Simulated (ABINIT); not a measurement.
Two runs on CO2 (Cmce).

```xyz
6
Lattice="2.6359 -2.3874 0.0000 2.6359 2.3874 0.0000 0.0000 0.0000 6.5872" Properties=species:S:1:pos:R:3 pbc="T T T"
C     0.0000    0.0000    0.0000
C     2.6359    0.0000    3.2936
O     2.6359   -1.4635    5.8747
O     2.6359    1.4635    0.7124
O     2.6359   -0.9239    2.5811
O     2.6359    0.9239    4.0060
```

The cell and positions are those that the Materials Project relaxed with its own functionals (PBE, PBE+U or r2SCAN), kept fixed.

The first (ABINIT, G0W0 on PBEsol, norm-conserving files, 4×4×2 mesh, 92 bands, screening to 130.6 eV, Godby-Needs plasmon pole) moved the gap on the mesh from 6.58 eV to 10.15 eV.

Question: What gap does the second give (ABINIT, evGW0 on PBEsol, norm-conserving files, 4×4×2 mesh, 92 bands, screening to 130.6 eV, Godby-Needs plasmon pole, carried to self-consistency)?

10.57 eV, that is +0.42 eV from the first. Updating the levels in G widens the gap a little.

The 4×4×2 mesh is coarse for this cell, which bears on the long-range parts of exchange and screening.

Measured cost of this study's runs, whether or not they are used above (ABINIT, PBEsol, CO2, 6 atoms, cutoff 37 Ha), all on 8 MPI ranks of Arm Neoverse V2, shared host:

| run | k-mesh | bands | screening cutoff | frequencies | runs | wall time |
| --- | --- | --- | --- | --- | --- | --- |
| SCF | 6×6×4 | – | – | – | 1 | 24 s |
| states at fixed density | 4×4×2 | 100 | – | – | 1 | 27 s |
| screening | 4×4×2 | 92 | 4.8 Ha | plasmon pole | 1 | 42 s |
| G0W0 self-energy | 4×4×2 | 92 | 4.8 Ha | plasmon pole | 1 | 7.2 s |
| evGW0 self-energy, one cycle | 4×4×2 | 92 | 4.8 Ha | plasmon pole | 3 | 4.1 min each |

Each time is that of one step. Some steps read the files of earlier runs, which need not all be listed here.

[Paths, hosts, dates, memory and timing lines, banners, echoed tables and standing remarks are left out of the program output.]

[Logs are printed without paths, hosts, clocks, repeated set-up lines and the standing remarks that a program may print on its own settings, such as how far it seeks lower states.]

[Runs of the session that timed out or met a known fault of the program may be left out.]

[Hosts, paths, dates, database ids (printed as entryN), source tags and the programs' standing remarks are cut or masked in the printed files.]

[G0W0 gaps are taken among the corrected bands and points alone; a level outside them can change the order at an edge.]

[Where the unnamed code stands beside ABINIT at settings called matched, ABINIT's density can come from a denser mesh and the files from another edition; pairs whose starting gaps differed by over 0.03 eV were left out, so agreement reads better than it is.]
